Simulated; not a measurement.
## Quasiparticle gap of InF3 (R-3c)

How far does one-shot GW move the LDA gap of InF3 (R-3c)?

Main program and level: unnamed code; LDA, then G0W0 on it, plane waves, PAW.

This is a report of a sequence of runs, with most program output left out.

In doubt: masses and optical values from hybrid runs of this build are listed as unsure (in some of the runs), which bears on the screening that GW takes from such a start.

**1. Set-up**

It takes space group R-3c (No. 167, trigonal). Conventional cell: a = 5.204 Å, b = 5.204 Å, c = 14.723 Å, α = 90.00°, β = 90.00°, γ = 120.00°. Nearest to In lie 6 F at 2.08 Å. Nearest to F lie 2 In at 2.08 Å. Farther neighbours and most contacts between anions are not listed.

The cell and positions are those that the Materials Project relaxed with its own functionals (PBE, PBE+U or r2SCAN), kept fixed. The default PAW set here is soft_2. Its files were made with PBE.

**2. The LDA band structure**

Levels along a band path and on the mesh show where this functional puts the band edges.

This step: DFT, LDA, plane waves, PAW.

input.yaml reads:

```yaml
crystal:
  lattice:
    - [2.6021411829, 1.5023469124, 4.9075061345]
    - [-2.6021411829, 1.5023469124, 4.9075061345]
    - [0.0, -3.0046938249, 4.9075061345]
  atoms:
    - { symbol: In, position: [0.5, 0.5, 0.5] }
    - { symbol: In, position: [0.0, 0.0, 0.0] }
    - { symbol: F, position: [0.39570922, 0.75, 0.10429078] }
    - { symbol: F, position: [0.75, 0.10429078, 0.39570922] }
    - { symbol: F, position: [0.89570922, 0.60429078, 0.25] }
    - { symbol: F, position: [0.25, 0.89570922, 0.60429078] }
    - { symbol: F, position: [0.60429078, 0.25, 0.89570922] }
    - { symbol: F, position: [0.10429078, 0.39570922, 0.75] }
kpoints:
  mp_grid: { grid: [6, 6, 6] }
  band_path:
    path:
      - [[0.0, 0.0, 0.0], [0.5, 0.5, 0.5], [0.77085528, 0.22914472, 0.5]]
      - [[0.5, -0.22914472, 0.22914472], [0.5, 0.0, 0.0], [0.0, 0.0, 0.0], [0.36457236, -0.36457236, 0.0]]
      - [[0.63542764, 0.0, 0.36457236], [0.5, 0.0, 0.5], [0.0, 0.0, 0.0]]
    npoints: 10
hamiltonian:
  xc: lda
scf:
  occupations: { method: fermi_dirac, width: 0.02 }
  n_extra_bands: 6
output:
  eigenvalues: true
  write_density: true
  write_potential: true
  elf: true
  volumetric_format: npy
```

Launch:

```bash
dft run input.yaml --threads 3 --pin off --max-ram 92160MiB --backend cuda --events-out ev --progress --plain --runs-dir out --devices 1 --max-vram 13GiB  # rebuilt from the run's record
```

Elapsed: 7.5 s, on 1 × NVIDIA H100 80GB HBM3 (shared by 6 runs) with 3 threads of AMD EPYC 7R13 (Zen 3), shared host; peak memory 0.94 GiB; 5.4 s of CPU time.

This step gave:

```yaml
filled_bands: 34
gap: 4.013 eV
valence_top_at: F
conduction_bottom_at: Γ
least_direct_gap: 4.048 eV
```

Over mesh and path the gap is 4.013 eV, from k = (0.500, 0.000, 0.500) to k = Γ. The least direct gap found is 4.048 eV, at k = Γ.

Electronic bands along the path, in eV, zero at the top of the highest nominally filled band:

| point | band 31 | band 32 | band 33 | band 34 | band 35 | band 36 | band 37 | band 38 |
| --- | --- | --- | --- | --- | --- | --- | --- | --- |
| Γ | -0.19 | -0.19 | -0.03 | -0.03 | 4.01 | 9.45 | 10.41 | 11.51 |
| halfway | -0.19 | -0.19 | -0.06 | -0.06 | 4.78 | 8.23 | 11.14 | 11.78 |
| T | -0.13 | -0.13 | -0.13 | -0.13 | 6.44 | 6.44 | 11.70 | 11.70 |
| halfway | -0.22 | -0.22 | -0.15 | -0.15 | 6.79 | 6.79 | 10.66 | 10.66 |
| H2 | -0.19 | -0.19 | -0.09 | -0.09 | 7.11 | 7.11 | 10.02 | 10.02 |
| jump to H0 | -0.19 | -0.19 | -0.09 | -0.09 | 7.11 | 7.11 | 10.02 | 10.02 |
| halfway | -0.26 | -0.26 | -0.10 | -0.10 | 6.81 | 6.81 | 10.53 | 10.53 |
| L | -0.27 | -0.27 | -0.14 | -0.14 | 6.63 | 6.63 | 11.01 | 11.01 |
| halfway | -0.28 | -0.27 | -0.12 | -0.06 | 4.88 | 8.42 | 10.94 | 11.02 |
| Γ | -0.19 | -0.19 | -0.03 | -0.03 | 4.01 | 9.45 | 10.41 | 11.51 |
| halfway | -0.23 | -0.18 | -0.17 | -0.04 | 5.20 | 8.23 | 10.45 | 11.31 |
| S0 | -0.23 | -0.18 | -0.15 | -0.03 | 6.87 | 7.25 | 9.88 | 10.61 |
| jump to S2 | -0.23 | -0.18 | -0.15 | -0.03 | 6.87 | 7.25 | 9.88 | 10.61 |
| halfway | -0.22 | -0.19 | -0.15 | -0.01 | 6.63 | 7.85 | 9.70 | 10.49 |
| F | -0.26 | -0.20 | -0.13 | 0.00 | 6.55 | 8.11 | 9.58 | 10.48 |
| halfway | -0.26 | -0.16 | -0.15 | -0.09 | 5.11 | 8.55 | 10.54 | 10.73 |
| Γ | -0.19 | -0.19 | -0.03 | -0.03 | 4.01 | 9.45 | 10.41 | 11.51 |

Electrostatic potential energy in the ac plane of the conventional cell at fractional y = 0.000, with atoms of In and F within 0.2 Å of it. With pseudopotentials it is smooth inside the atoms' cores, unlike the true potential.

Ten even steps from '_' (-37 eV) to '@' (12 eV), each cell a mean:
```
__..++####%%@@@@@@@@%%**::__
++**##::__..##@@@@@@@@%%##**
@@@@@@++..::##@@@@@@@@@@@@@@
@@@@@@@@@@@@@@@@@@@@@@@@@@@@
@@@@@@@@@@@@@@@@%%##@@@@@@@@
@@@@@@@@@@@@@@**..__--@@@@@@
@@@@@@@@@@@@@@##::..++@@@@@@
@@@@@@@@@@@@@@@@@@@@@@@@@@@@
@@@@@@@@%%%%@@@@@@@@@@@@@@@@
%%@@%%--__..**@@@@@@@@@@@@%%
--++##==..--%%@@@@@@@@%%**==
____==%%%%@@@@@@@@@@%%**..__
__..++%%@@@@@@@@@@%%##**::__
++**%%@@@@@@@@@@--__..**##**
@@@@@@@@@@@@@@%%==..--##@@@@
@@@@@@@@@@@@@@@@@@@@@@@@@@@@
@@@@@@@@%%##%%@@@@@@@@@@@@@@
@@@@@@**..__--@@@@@@@@@@@@@@
@@@@@@##::..++@@@@@@@@@@@@@@
@@@@@@@@@@@@@@@@@@@@@@@@@@@@
@@@@@@@@@@@@@@@@%%%%%%@@@@@@
%%@@@@@@@@@@@@%%--__..**@@%%
--++##%%@@@@@@@@++..::****==
____==%%@@@@@@@@@@@@%%**..__
```
Columns run along a (5.2 Å; values clipped at the 3rd and 97th percentile), rows up along c (14.7 Å), edges of the conventional cell, whose origin can differ from the input's. Atoms in or near the plane, at fractional coordinates: In at (0.00, 0.00), In at (0.00, 0.50), F at (0.31, 0.58), F at (0.33, 0.92), F at (0.65, 0.75), F at (0.67, 0.08), F at (0.69, 0.42), F at (0.35, 0.25).

ELF in the ac plane of the conventional cell at fractional y = 0.000, with atoms of In and F within 0.2 Å of it. It is the smooth field of the valence electrons, not physical close to the nuclei.

Values, 24 rows by 14 columns, each cell a mean:
```
0.06 0.13 0.18 0.34 0.56 0.59 0.41 0.12 0.02 0.03 0.05 0.14 0.18 0.08
0.15 0.15 0.42 0.73 0.67 0.76 0.77 0.39 0.05 0.01 0.03 0.06 0.10 0.14
0.04 0.14 0.54 0.78 0.73 0.75 0.66 0.27 0.04 0.01 0.02 0.03 0.03 0.04
0.01 0.04 0.18 0.37 0.44 0.35 0.17 0.06 0.07 0.08 0.05 0.02 0.01 0.01
0.00 0.00 0.01 0.02 0.03 0.04 0.11 0.34 0.54 0.60 0.51 0.29 0.07 0.01
0.00 0.01 0.01 0.01 0.01 0.06 0.37 0.73 0.72 0.67 0.80 0.67 0.26 0.02
0.00 0.01 0.01 0.01 0.01 0.05 0.31 0.67 0.74 0.72 0.78 0.60 0.22 0.02
0.00 0.01 0.02 0.06 0.08 0.06 0.08 0.21 0.37 0.42 0.34 0.16 0.04 0.01
0.01 0.06 0.29 0.54 0.61 0.52 0.30 0.09 0.04 0.04 0.02 0.01 0.01 0.01
0.06 0.15 0.57 0.78 0.69 0.74 0.73 0.34 0.05 0.01 0.02 0.03 0.04 0.05
0.16 0.16 0.33 0.68 0.71 0.78 0.73 0.34 0.04 0.01 0.04 0.08 0.14 0.16
0.02 0.10 0.18 0.22 0.40 0.42 0.26 0.06 0.04 0.07 0.07 0.15 0.17 0.04
0.06 0.14 0.18 0.08 0.04 0.02 0.05 0.28 0.54 0.60 0.46 0.21 0.16 0.08
0.15 0.12 0.08 0.04 0.02 0.02 0.18 0.65 0.80 0.68 0.72 0.61 0.22 0.14
0.04 0.03 0.03 0.02 0.02 0.02 0.13 0.51 0.74 0.73 0.77 0.69 0.29 0.05
0.01 0.01 0.01 0.03 0.07 0.08 0.06 0.11 0.28 0.43 0.42 0.27 0.08 0.01
0.00 0.03 0.17 0.43 0.58 0.58 0.44 0.19 0.06 0.03 0.03 0.01 0.01 0.00
0.01 0.11 0.51 0.79 0.73 0.65 0.77 0.56 0.16 0.02 0.01 0.01 0.01 0.00
0.00 0.09 0.44 0.74 0.76 0.72 0.74 0.48 0.13 0.02 0.01 0.01 0.01 0.00
0.00 0.01 0.09 0.27 0.42 0.42 0.28 0.12 0.06 0.08 0.07 0.04 0.01 0.00
0.01 0.01 0.01 0.02 0.03 0.04 0.05 0.19 0.43 0.58 0.59 0.41 0.14 0.02
0.06 0.05 0.04 0.03 0.02 0.02 0.16 0.60 0.77 0.67 0.75 0.72 0.30 0.07
0.17 0.16 0.11 0.05 0.02 0.01 0.15 0.60 0.79 0.73 0.72 0.50 0.19 0.16
0.02 0.10 0.19 0.09 0.07 0.06 0.04 0.16 0.37 0.44 0.30 0.17 0.16 0.04
```
Columns run along a (5.2 Å), rows up along c (14.7 Å), edges of the conventional cell, whose origin can differ from the input's. Atoms in or near the plane, at fractional coordinates: In at (0.00, 0.00), In at (0.00, 0.50), F at (0.31, 0.58), F at (0.33, 0.92), F at (0.65, 0.75), F at (0.67, 0.08), F at (0.69, 0.42), F at (0.35, 0.25).

**3. The quasiparticle correction**

G0W0 replaces the xc potential by a self-energy built once from the orbitals of the start. Levels are corrected in the window of bands that the input names, at points of the mesh.

This step: G0W0 on LDA, plane waves, PAW.

input.yaml, the sections that differ from step 2:

```yaml
kpoints:
  mp_grid: { grid: [4, 4, 4] }
scf:
  occupations: { method: fixed }
gw:
  n_empty_bands: 911
  ecut_chi: 230.0
  qp_bands: [v2, c2]
  qp_kpoints: band_edges
  screening: { model: contour_deformation }
# crystal, hamiltonian: as in step 2
# output: removed
```

Wall time 57 s (1 × NVIDIA H100 80GB HBM3 (shared by 6 runs) with 3 threads); peak memory 3.7 GiB; 1.7 min of CPU time.

This step gave:

- bands summed: 945
- RPA ε∞ on this mesh (eigenvalues): 2.382, 2.382, 2.461
- plane waves in the screening matrix: 919
- q-points in the mesh: 64
- G0W0 gap over the corrected points: 7.421 eV
- k of the valence top: 0, -0.5, -0.5
- k of the conduction bottom: 0, 0, 0
- starting gap on the mesh: 4.013 eV
- Z at the valence top: 0.7610
- Z at the conduction bottom: 0.8502
- least direct G0W0 gap over the corrected points: 7.462 eV

Over all 13 irreducible mesh points the G0W0 gap is 7.421 eV, from k = (0.000, -0.500, -0.500) to k = Γ. The LDA gap of this run on the mesh is 4.013 eV. The two states that bound the G0W0 gap lie that far apart at the start, so the correction of the gap is 7.421 − 4.013 = +3.408 eV. The start of this run differs from the step before in mesh (6×6×6 and 4×4×4).

Labels follow the order of the start: v1 is the top filled band, c1 the lowest empty one; levels that stay degenerate share a row, the window can cut a multiplet, doubted levels are not marked in this list, bands outside the window were not corrected, and the list may be a part of the corrected levels. The levels before and after the correction (eV, zero at the valence-band top of each column):

|  | conduction bottom | valence top |
| --- | --- | --- |
| Kohn-Sham | 4.01 | 0.00 |
| G0W0 | 7.42 | 0.00 |

|  | level | occupation | energy (eV) |
| --- | --- | --- | --- |
| Kohn-Sham | Γ v2-v1 | 2 | -0.034 |
| Kohn-Sham | Γ c1 | 0 | 4.013 |
| Kohn-Sham | Γ c2 | 0 | 9.447 |
| Kohn-Sham | (0 -0.5 -0.5) v2 | 2 | -0.130 |
| Kohn-Sham | (0 -0.5 -0.5) v1 | 2 | 0.000 |
| Kohn-Sham | (0 -0.5 -0.5) c1 | 0 | 6.555 |
| Kohn-Sham | (0 -0.5 -0.5) c2 | 0 | 8.109 |
| G0W0 | Γ v2-v1 | 2 | -0.040 |
| G0W0 | Γ c1 | 0 | 7.421 |
| G0W0 | Γ c2 | 0 | 13.519 |
| G0W0 | (0 -0.5 -0.5) v2 | 2 | -0.023 |
| G0W0 | (0 -0.5 -0.5) v1 | 2 | 0.000 |
| G0W0 | (0 -0.5 -0.5) c1 | 0 | 10.287 |
| G0W0 | (0 -0.5 -0.5) c2 | 0 | 12.045 |

The parts of the quasiparticle energy for the two states that bound the G0W0 gap, in eV on the run's own scale (QP = start + Σx + Σc − Vxc, with Σc at the quasiparticle energy):

| edge | k | band | start | Σx | Σc | Vxc | Z | QP |
| --- | --- | --- | --- | --- | --- | --- | --- | --- |
| valence top | (0.000, -0.500, -0.500) | 34 | 1.214 | −32.412 | 5.749 | −24.729 | 0.761 | −0.721 |
| conduction bottom | Γ | 35 | 5.227 | −11.718 | −3.429 | −16.620 | 0.850 | 6.700 |

**4. Spin-orbit coupling**

This run has two-component orbitals with spin-orbit coupling.

This step: DFT, LDA with spin-orbit coupling, plane waves, PAW.

input.yaml, the sections that differ from step 3:

```yaml
kpoints:
  mp_grid: { grid: [6, 6, 6] }
  band_path:
    path:
      - [0.0, 0.0, 0.0]
      - [0.5, 0.5, 0.5]
      - [0.77085528, 0.22914472, 0.5]
      - [0.5, -0.22914472, 0.22914472]
      - [0.5, 0.0, 0.0]
      - [0.36457236, -0.36457236, 0.0]
      - [0.63542764, 0.0, 0.36457236]
      - [0.5, 0.0, 0.5]
    npoints: 1
scf:
  occupations: { method: fixed }
  n_extra_bands: 12
magnetization:
  noncollinear: true
  spin_orbit: true
output:
  eigenvalues: true
  write_density: true
  write_potential: true
  elf: true
  volumetric_format: npy
# crystal, hamiltonian: as in step 3
# gw: removed
```

Run time: 9.8 s. Hardware: 1 × NVIDIA H100 80GB HBM3 (shared by 6 runs) with 3 threads; peak memory 1.1 GiB; 13 s of CPU time.

This step gave:

```
gap                  : 4.015 eV
valence top at       : F
conduction bottom at : Γ
least direct gap     : 4.035 eV
```

Over mesh and listed points the gap is 4.015 eV, from k = (0.500, 0.000, 0.500) to k = Γ. The least direct gap found is 4.035 eV, at k = Γ. LDA+SOC against LDA: 4.015 − 4.013 = +0.002 eV, with the same mesh, set of files (read in its fully relativistic form for the spin-orbit run) and cutoff, and both edges at the same k points. The spin-orbit run sees mesh and listed points alone, so its gap is an upper bound: the coupling can move an edge off these points, and the change over the zone, its sign included where it is small, is not known.

**5. Side by side**

Each gap is the least one over the points named; times are wall times on shared hosts, not benchmarks. A G0W0 time includes the run's own self-consistent start. Runs with listed points see these and the mesh alone, so an edge that moves elsewhere is missed. Rows marked * are further runs, not shown as steps, whose inputs differ from the G0W0 step on the same start in the columns given; solver thresholds can differ too. Symmetry makes (0.500, 0.000, 0.500) and (0.000, -0.500, -0.500) one point.

| level | mesh | files, cutoff | bands summed, screening | points | gap (eV) | valence top | conduction bottom | least direct gap (eV) | time |
| --- | --- | --- | --- | --- | --- | --- | --- | --- | --- |
| LDA | 6×6×6 | soft_2 PAW, 420 eV | - | mesh and path | 4.013 | (0.500, 0.000, 0.500) | Γ | 4.048 | 7.5 s |
| LDA+SOC | 6×6×6 | soft_2 PAW, 420 eV | - | mesh and listed points | 4.015 | (0.500, 0.000, 0.500) | Γ | 4.035 | 9.8 s |
| G0W0@LDA* | 4×4×4 | soft_2 PAW, 420 eV | 183, 69 eV | all 13 irreducible mesh points | 7.371 | (0.000, -0.500, -0.500) | Γ | 7.452 | 29 s |
| G0W0@LDA* | 4×4×4 | soft_2 PAW, 420 eV | 457, 138 eV | all 13 irreducible mesh points | 7.308 | (0.000, -0.500, -0.500) | Γ | 7.351 | 54 s |
| G0W0@LDA | 4×4×4 | soft_2 PAW, 420 eV | 945, 230 eV | all 13 irreducible mesh points | 7.421 | (0.000, -0.500, -0.500) | Γ | 7.462 | 57 s |
| G0W0@LDA* | 4×4×4 | soft_2 PAW, 420 eV | 945, 230 eV, plasmon pole | all 13 irreducible mesh points | 7.473 | (0.000, -0.500, -0.500) | Γ | 7.525 | 2.1 min |

**6. What came out**

| Quantity | Value |
| --- | --- |
| LDA gap over mesh and path | 4.013 eV, from k = (0.500, 0.000, 0.500) to k = Γ |
| G0W0@LDA gap over all 13 irreducible mesh points | 7.421 eV, from k = (0.000, -0.500, -0.500) to k = Γ |
| LDA+SOC gap over mesh and listed points | 4.015 eV |
| GW settings | 4×4×4 mesh, 911 empty bands, screening to 230 eV |
| known limits | finite bands, screening cutoff and k mesh; no spin-orbit coupling in G0W0; d shells not analysed |

In words: Over all 13 irreducible mesh points the G0W0 gap is 7.421 eV, from k = (0.000, -0.500, -0.500) to k = Γ. The LDA gap of this run on the mesh is 4.013 eV. The two states that bound the G0W0 gap lie that far apart at the start, so the correction of the gap is 7.421 − 4.013 = +3.408 eV. The valence state moves by −0.721 − 1.214 = −1.935 eV and the conduction state by 6.700 − 5.227 = +1.473 eV, on the run's own scale; with 183 bands the edge states move by −1.499 and +1.729 eV, so the split between the edges depends on the bands and cutoff. Both edges that LDA shows over mesh and path lie at k points where levels were corrected. Levels at other points were not corrected, so a lower G0W0 gap elsewhere in the zone is not ruled out. From 183 bands and 69 eV to 945 bands and 230 eV the gap moves by 7.421 − 7.371 = +0.050 eV (rung by rung 7.371, 7.308, 7.421 eV); bands and screening cutoff rise together, so their parts are not told apart. The states that bound the gap change along the series, so no limit is drawn and it is not known. With the plasmon pole model in place of the contour deformation model and all else as in the G0W0@LDA row with 945 bands, the gap differs by 7.473 − 7.421 = +0.052 eV. G0W0 on other starts in this series, not shown as steps and not all at these settings: 7.995 eV on r2SCAN (4×4×4, soft_2 PAW, 945 bands, 230 eV) and 8.572 eV on HSE06 (4×4×4, soft_2 PAW, 945 bands, 230 eV). LDA+SOC against LDA: 4.015 − 4.013 = +0.002 eV, with the same mesh, set of files (read in its fully relativistic form for the spin-orbit run) and cutoff, and both edges at the same k points. The spin-orbit run sees mesh and listed points alone, so its gap is an upper bound: the coupling can move an edge off these points, and the change over the zone, its sign included where it is small, is not known. What spin-orbit coupling does to the G0W0 levels was not computed, so no sum with the G0W0 gap is formed. The G0W0 runs are scalar-relativistic. One-shot GW is known to converge slowly in bands for compounds with shallow d shells. The cell holds In; the filling of the d shell and its place against the gap were not analysed here. No pair of G0W0 runs that differ in the mesh alone is shown (4×4×4 is a supercell whose nearest images lie 21 Å apart), so the error from the mesh is not known here. G0W0@LDA runs of this series with other atomic data on the same mesh, not shown as steps, give 7.541 eV (hard PAW, 1050 eV, 1393 bands, screening to 299 eV); where bands and cutoffs differ too, the part of the files is not isolated.

[Paths, hosts, dates, memory and timing lines, banners, echoed tables and standing remarks are left out of the program output.]

[Logs are printed without paths, hosts, clocks, repeated set-up lines and the standing remarks that a program may print on its own settings, such as how far it seeks lower states.]

[Runs of the session that timed out or met a known fault of the program may be left out.]

[Cells called generated may have been cut or substituted from an entry of the Crystallography Open Database or the Materials Project.]

[Hosts, paths, dates, database ids (printed as entryN), source tags and the programs' standing remarks are cut or masked in the printed files.]

[Where an RPA ε∞ is given, it is that of the G0W0 mesh and is not shown converged in it. Names of k-points follow the symmetry that the program found, which can be lower than the space group named. Band edges on a path are those of the sampled points; other points can move an edge, and change direct to indirect where valleys lie close.]

[Hybrid gaps are those of their k-mesh and are not shown converged in it.]
